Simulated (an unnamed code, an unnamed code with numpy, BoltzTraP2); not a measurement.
# Strain and the band edges of NaLaS2

Aim: how do the band edges of NaLaS2 move and split under small strains? The cell was relaxed beforehand at this level; its volume lies 6.1 % under that of the starting entry.

Main program and level: unnamed code; DFT LDA, scalar-relativistic, plane waves, PAW.

Report form: the programs' logs are mostly left out.

## Step 1: Set-up

The structure is tetragonal, space group P4/mmm (No. 123). The conventional cell has a = 4.104 Å, b = 4.104 Å, c = 5.564 Å, α = 90.00°, β = 90.00°, γ = 90.00°. Nearest to Na lie 6 S at 2.78 to 2.90 Å. Nearest to La lie 6 S at 2.78 to 2.90 Å. Nearest to S lie 2 Na at 2.78 Å and 4 La at 2.90 Å. Nearest to S lie 2 La at 2.78 Å and 4 Na at 2.90 Å. Farther neighbours and most contacts between anions are not listed.

## Step 2: Tight relaxation

The runs that follow take small differences, which need a base closer to rest than an ordinary relaxation gives.

input.yaml

```yaml
crystal:
  lattice:
    - [4.1042604537, 0.0, 0.0]
    - [0.0, 4.1042604537, 0.0]
    - [0.0, 0.0, 5.5641744743]
  atoms:
    - { symbol: Na, position: [0.0, 0.0, 0.0] }
    - { symbol: La, position: [0.5, 0.5, 0.5] }
    - { symbol: S, position: [0.0, 0.0, 0.5] }
    - { symbol: S, position: [0.5, 0.5, 0.0] }
kpoints:
  mp_grid: { grid: [10, 10, 6] }
hamiltonian:
  xc: lda
scf:
  occupations: { method: fixed }
output:
  forces: true
  stress: true
  eigenvalues: true
relax:
  adjacent_minimum: "off"
  f_tol: 0.001
  max_steps: 60
  cell: { stress_tol: 0.01 }
```

On the command line:

```console
> dft run input.yaml --threads 2 --pin off --max-ram 5120MiB --backend cpu --events-out ev --progress --plain --runs-dir out
```

It took 15 s on 2 threads of Arm Neoverse V2, shared host; peak memory 0.45 GiB; 29 s of CPU time.

Little changed from the start: no atom moved by 0.005 Å and no cell edge by 0.1 %.

This step gave:

| Quantity | Value |
| --- | --- |
| free energy | -9289.0232 eV |
| pressure | -6.06e-4 GPa |
| energy per atom | -2322.2558 eV |
| volume per atom | 23.44 Å³ |
| VBM k | -0.5, -0.5, 0 |
| CBM k | 0, 0, 0 |
| gap on the ground-state mesh | 0.5463 eV |
| direct gap on the ground-state mesh | 0.5999 eV |

## Step 3: Effective masses

The curvature is taken from levels at small steps around each extremum, in 13 directions and at two step lengths.

input.yaml

```yaml
crystal:
  lattice:
    - [4.1052658087, 0.0, 0.0]
    - [0.0, 4.1052658087, 0.0]
    - [0.0, 0.0, 5.5642892185]
  atoms:
    - { symbol: Na, position: [0.0, 0.0, 0.0] }
    - { symbol: La, position: [0.5, 0.5, 0.5] }
    - { symbol: S, position: [0.0, 0.0, 0.5] }
    - { symbol: S, position: [0.5, 0.5, 0.0] }
kpoints:
  mp_grid: { grid: [10, 10, 6] }
hamiltonian:
  xc: lda
scf:
  occupations: { method: gaussian, width: 0.01 }
  n_extra_bands: 10
output:
  eigenvalues: true
  eigenstates:
    kpoints:
      - [0.0, 0.0, 0.0]
      - [0.005226987, 0.0, 0.0]
      - [0.0, 0.005226987, 0.0]
      - [0.0, 0.0, 0.007084673]
      - [0.003696038, 0.003696038, 0.0]
      - [0.003696038, -0.003696038, 0.0]
      - [0.003696038, 0.0, 0.00500962]
      - [0.003696038, 0.0, -0.00500962]
      [... 151 more points cut here ...]
checkpoint:
  read: start.run
  write: ck
  compress: false
  write_wavefunctions: false
  write_every: 100000
```

Run time: 7.5 s. Hardware: 2 threads; peak memory 0.44 GiB.

Numbers from this step:

```yaml
gap: 0.5463 eV
least_direct_gap_at_the_extrema: 0.5999 eV
```

Principal masses from central differences at 0.008 and 0.03 1/Å; none where several bands meet, where no mass tensor could be fitted or where the gap at the point is too small for a parabola. Band extrema:

| band | point | k1 | k2 | k3 | valleys in the zone | degeneracy | E - E_VBM (eV) | direct gap there (eV) | m1 (m_e) | m2 (m_e) | m3 (m_e) | DOS mass of one valley (m_e) | conductivity mass (m_e) | non-parabolicity (1/eV) |
| --- | --- | --- | --- | --- | --- | --- | --- | --- | --- | --- | --- | --- | --- | --- |
| conduction | Γ | 0 | 0 | 0 | 1 | 1 | 0.5463 | 0.5999 | 0.307 | 0.307 | 5.82 | 0.82 | 0.449 | - |
| valence | M | -0.5 | -0.5 | 0 | 1 | 1 | 0 | 1.647 | 0.199 | 3.72 | 3.72 | 1.4 | 0.538 | - |
| valence | X | 0 | -0.5 | 0 | 2 | 1 | -0.032 | 2.94 | 0.597 | 1.39 | 10.2 | 2.04 | 1.2 | - |

The refined gap is 0.546 eV, within a few meV of the value on the ground-state mesh. Spin–orbit coupling is left out, and with these heavy atoms it can move the edges and change the masses.

## Step 4: Strained cell: uniform, +0.5 %

Uniform scaling of the cell gives the volume potentials and the stiffness against it.

The cell differs from the one that the last finished run ended in (a 4.105 → 4.126 Å, b 4.105 → 4.126 Å, c 5.564 → 5.592 Å).

input.yaml

```yaml
crystal:
  lattice:
    - [4.1257921377, 0.0, 0.0]
    - [0.0, 4.1257921377, 0.0]
    - [0.0, 0.0, 5.5921106646]
  atoms:
    - { symbol: Na, position: [0.0, 0.0, 0.0] }
    - { symbol: La, position: [0.5, 0.5, 0.5] }
    - { symbol: S, position: [0.0, 0.0, 0.5] }
    - { symbol: S, position: [0.5, 0.5, 0.0] }
kpoints:
  mp_grid: { grid: [8, 8, 6] }
hamiltonian:
  xc: lda
scf:
  occupations: { method: gaussian, width: 0.01 }
  n_extra_bands: 7
output:
  forces: true
  stress: true
  eigenvalues: true
  eigenstates: { kpoints: [[0.0, 0.0, 0.0], [0.5, 0.5, 0.0]] }
  write_potential: true
  volumetric_format: npy
```

It took 3.9 s on 2 threads; peak memory 0.41 GiB.

From the run's Fermi level; bands 1 to 16 are filled. Levels at the listed points:

| k1 | k2 | k3 | band 14 (eV) | band 15 (eV) | band 16 (eV) | band 17 (eV) | band 18 (eV) | band 19 (eV) |
| --- | --- | --- | --- | --- | --- | --- | --- | --- |
| 0 | 0 | 0 | -0.3528 | -0.3528 | -0.3479 | 0.2984 | 2.816 | 3.006 |
| 0.5 | 0.5 | 0 | -1.138 | -1.138 | -0.3045 | 1.392 | 1.392 | 2.822 |

The pressure is -0.99 GPa.

The run ends at a pressure of -0.99 GPa.

## Step 5: Strained cell: uniform, -0.5 %

The opposite sign, so that central differences cancel the even orders.

The cell differs from the one that the last finished run ended in (a 4.126 → 4.085 Å, b 4.126 → 4.085 Å, c 5.592 → 5.536 Å).

Edit input.yaml of step 4 so:

```diff
@@ -2,5 +2,5 @@
   lattice:
-    - [4.1257921377, 0.0, 0.0]
-    - [0.0, 4.1257921377, 0.0]
-    - [0.0, 0.0, 5.5921106646]
+    - [4.0847394796, 0.0, 0.0]
+    - [0.0, 4.0847394796, 0.0]
+    - [0.0, 0.0, 5.5364677724]
   atoms:
```

The job ended after 3.8 s (2 threads; peak memory 0.41 GiB; 7.4 s of CPU time).

From the run's Fermi level; bands 1 to 16 are filled. Levels at the listed points:

| k1 | k2 | k3 | band 14 (eV) | band 15 (eV) | band 16 (eV) | band 17 (eV) | band 18 (eV) | band 19 (eV) |
| --- | --- | --- | --- | --- | --- | --- | --- | --- |
| 0 | 0 | 0 | -0.3701 | -0.3701 | -0.3075 | 0.2435 | 2.948 | 3.156 |
| 0.5 | 0.5 | 0 | -1.151 | -1.151 | -0.2435 | 1.351 | 1.351 | 2.962 |

The pressure is 1.06 GPa.

The run ends at a pressure of 1.06 GPa.

## Step 6: Strained cell: along x, +0.5 %

A stretch along x gives the potentials and stresses for that axis.

The cell differs from the one that the last finished run ended in (a 4.085 → 4.126 Å, b 4.085 → 4.105 Å, c 5.536 → 5.564 Å).

Edit input.yaml of step 5 so:

```diff
@@ -2,5 +2,5 @@
   lattice:
-    - [4.0847394796, 0.0, 0.0]
-    - [0.0, 4.0847394796, 0.0]
-    - [0.0, 0.0, 5.5364677724]
+    - [4.1257921377, 0.0, 0.0]
+    - [0.0, 4.1052658087, 0.0]
+    - [0.0, 0.0, 5.5642892185]
   atoms:
```

Wall time 6.1 s (2 threads); peak memory 0.47 GiB.

From the run's Fermi level; bands 1 to 16 are filled. Levels at the listed points:

| k1 | k2 | k3 | band 14 (eV) | band 15 (eV) | band 16 (eV) | band 17 (eV) | band 18 (eV) | band 19 (eV) |
| --- | --- | --- | --- | --- | --- | --- | --- | --- |
| 0 | 0 | 0 | -0.3863 | -0.3603 | -0.335 | 0.2859 | 2.862 | 3.057 |
| 0.5 | 0.5 | 0 | -1.151 | -1.146 | -0.2859 | 1.368 | 1.389 | 2.867 |

At this level the gap is 0.57 eV on the k-mesh of the self-consistent run, which can miss the band edges.

## Step 7: Strained cell: along x, -0.5 %

The cell differs from the one that the last finished run ended in (a 4.126 → 4.085 Å).

Edit input.yaml of step 6 so:

```diff
@@ -2,3 +2,3 @@
   lattice:
-    - [4.1257921377, 0.0, 0.0]
+    - [4.0847394796, 0.0, 0.0]
     - [0.0, 4.1052658087, 0.0]
```

It took 6.1 s on 2 threads; peak memory 0.46 GiB.

From the run's Fermi level; bands 1 to 16 are filled. Levels at the listed points:

| k1 | k2 | k3 | band 14 (eV) | band 15 (eV) | band 16 (eV) | band 17 (eV) | band 18 (eV) | band 19 (eV) |
| --- | --- | --- | --- | --- | --- | --- | --- | --- |
| 0 | 0 | 0 | -0.359 | -0.3322 | -0.3183 | 0.2601 | 2.905 | 3.108 |
| 0.5 | 0.5 | 0 | -1.142 | -1.137 | -0.2601 | 1.359 | 1.379 | 2.913 |

The run ends at a pressure of 0.31 GPa.

## Step 8: Strained cell: along z, +0.5 %

A stretch along z gives the potentials and stresses for that axis.

The cell differs from the one that the last finished run ended in (a 4.085 → 4.105 Å, c 5.564 → 5.592 Å).

Edit input.yaml of step 7 so:

```diff
@@ -2,5 +2,5 @@
   lattice:
-    - [4.0847394796, 0.0, 0.0]
+    - [4.1052658087, 0.0, 0.0]
     - [0.0, 4.1052658087, 0.0]
-    - [0.0, 0.0, 5.5642892185]
+    - [0.0, 0.0, 5.5921106646]
   atoms:
```

Run time: 3.9 s. Hardware: 2 threads; peak memory 0.41 GiB; 7.5 s of CPU time.

From the run's Fermi level; bands 1 to 16 are filled. Levels at the listed points:

| k1 | k2 | k3 | band 14 (eV) | band 15 (eV) | band 16 (eV) | band 17 (eV) | band 18 (eV) | band 19 (eV) |
| --- | --- | --- | --- | --- | --- | --- | --- | --- |
| 0 | 0 | 0 | -0.334 | -0.3279 | -0.3279 | 0.2702 | 2.857 | 3.054 |
| 0.5 | 0.5 | 0 | -1.133 | -1.133 | -0.2816 | 1.38 | 1.38 | 2.866 |

The run ends at a pressure of -0.40 GPa.

## Step 9: Strained cell: along z, -0.5 %

The cell differs from the one that the last finished run ended in (c 5.592 → 5.536 Å).

Edit input.yaml of step 8 so:

```diff
@@ -4,3 +4,3 @@
     - [0.0, 4.1052658087, 0.0]
-    - [0.0, 0.0, 5.5921106646]
+    - [0.0, 0.0, 5.5364677724]
   atoms:
```

Wall time 4 s (2 threads); peak memory 0.41 GiB; 7.7 s of CPU time.

From the run's Fermi level; bands 1 to 16 are filled. Levels at the listed points:

| k1 | k2 | k3 | band 14 (eV) | band 15 (eV) | band 16 (eV) | band 17 (eV) | band 18 (eV) | band 19 (eV) |
| --- | --- | --- | --- | --- | --- | --- | --- | --- |
| 0 | 0 | 0 | -0.398 | -0.398 | -0.3244 | 0.2695 | 2.905 | 3.105 |
| 0.5 | 0.5 | 0 | -1.161 | -1.161 | -0.2695 | 1.361 | 1.361 | 2.916 |

The run ends at a pressure of 0.42 GPa.

## Step 10: Deformation potentials

Levels of different cells share no zero. Differences between bands need none; single edges are taken against the potential at the nuclei and a deep semicore band.

This step: DFT LDA, scalar-relativistic, plane waves, PAW (unnamed code with numpy post-processing).

This step gave:

| Property | Result |
| --- | --- |
| modulus for uniform scaling (Voigt) | 68.2 GPa |
| conduction volume potential | 2.824 eV, from the deepest semicore band |
| valence volume potential | -1.039 eV, from the deepest semicore band |
| longitudinal constants | 107.9, 107.9, 202.8 GPa, along x, y and z of the run's Cartesian frame, ions relaxed |
| effective acoustic potentials | 4.82, 3.33 eV, electrons and holes, as the scattering model takes them: the volume part, with a shear part where a uniaxial potential or b and d were obtained; below cubic symmetry the r.m.s. over the strain directions that were run, each counted once |
| bulk modulus | 66.6 GPa |
| volume deformation potential of the gap | 3.862 eV, dE_gap/dlnV |
| pressure coefficient of the gap | -62.7 meV/GPa |

Central differences at +-0.005; hydro per unit volume strain; mean over a degenerate set; potential at the nuclei: smooth potential under a Gaussian of 0.2 Å, mean over atoms; neither reference gives absolute potentials. Deformation, by row:

| strain | band | point | kx (Å⁻¹) | ky (Å⁻¹) | kz (Å⁻¹) | dE/d(strain), from the electrostatic potential at the nuclei (eV) | the same from the deepest semicore band (eV) | lowest branch less the mean (eV) | highest branch less the mean (eV) |
| --- | --- | --- | --- | --- | --- | --- | --- | --- | --- |
| hydro | conduction | Γ | 0 | 0 | 0 | 3.489 | 2.824 | - | - |
| hydro | valence | M | -0.765 | -0.765 | 0 | -0.373 | -1.039 | - | - |
| xx | conduction | Γ | 0 | 0 | 0 | 5.378 | 5.92 | - | - |
| xx | valence | M | -0.765 | -0.765 | 0 | 0.225 | 0.767 | - | - |
| zz | conduction | Γ | 0 | 0 | 0 | -0.288 | -3.371 | - | - |
| zz | valence | M | -0.765 | -0.765 | 0 | -1.568 | -4.651 | - | - |

One per cent more volume, by uniform scaling, moves the gap of 0.55 eV by +39 meV.

## Step 11: Outcome

| Item | Value |
| --- | --- |
| modulus for uniform scaling (Voigt) | 68.2 GPa |
| conduction volume potential | 2.824 eV, from the deepest semicore band |
| valence volume potential | -1.039 eV, from the deepest semicore band |
| longitudinal constants | 107.9, 107.9, 202.8 GPa, along x, y and z of the run's Cartesian frame, ions relaxed |
| effective acoustic potentials | 4.82, 3.33 eV, electrons and holes, as the scattering model takes them: the volume part, with a shear part where a uniaxial potential or b and d were obtained; below cubic symmetry the r.m.s. over the strain directions that were run, each counted once |
| bulk modulus | 66.6 GPa |
| volume deformation potential of the gap | 3.862 eV, dE_gap/dlnV |
| pressure coefficient of the gap | -62.7 meV/GPa |

The gap changes by 3.86 eV per unit of uniform volume strain, and by -63 meV per GPa of hydrostatic pressure. Uniform shrinking of the cell narrows the gap. Differences between bands need no reference. Shifts of a single edge depend on the reference, and neither one used here is absolute. Spin–orbit coupling is left out, which can shift and split bands of the heavier elements. Below cubic symmetry pressure strains the axes unequally, so the pressure coefficient is built from the potentials along the axes and differs from −a/B.

[Launcher and loader lines and one remark on files are left out of these logs.]

[Logs are printed without paths, hosts, clocks, repeated set-up lines and the standing remarks that a program may print on its own settings, such as how far it seeks lower states.]

[Hosts, paths, dates, database ids (printed as entryN), source tags and the programs' standing remarks are cut or masked in the printed files.]
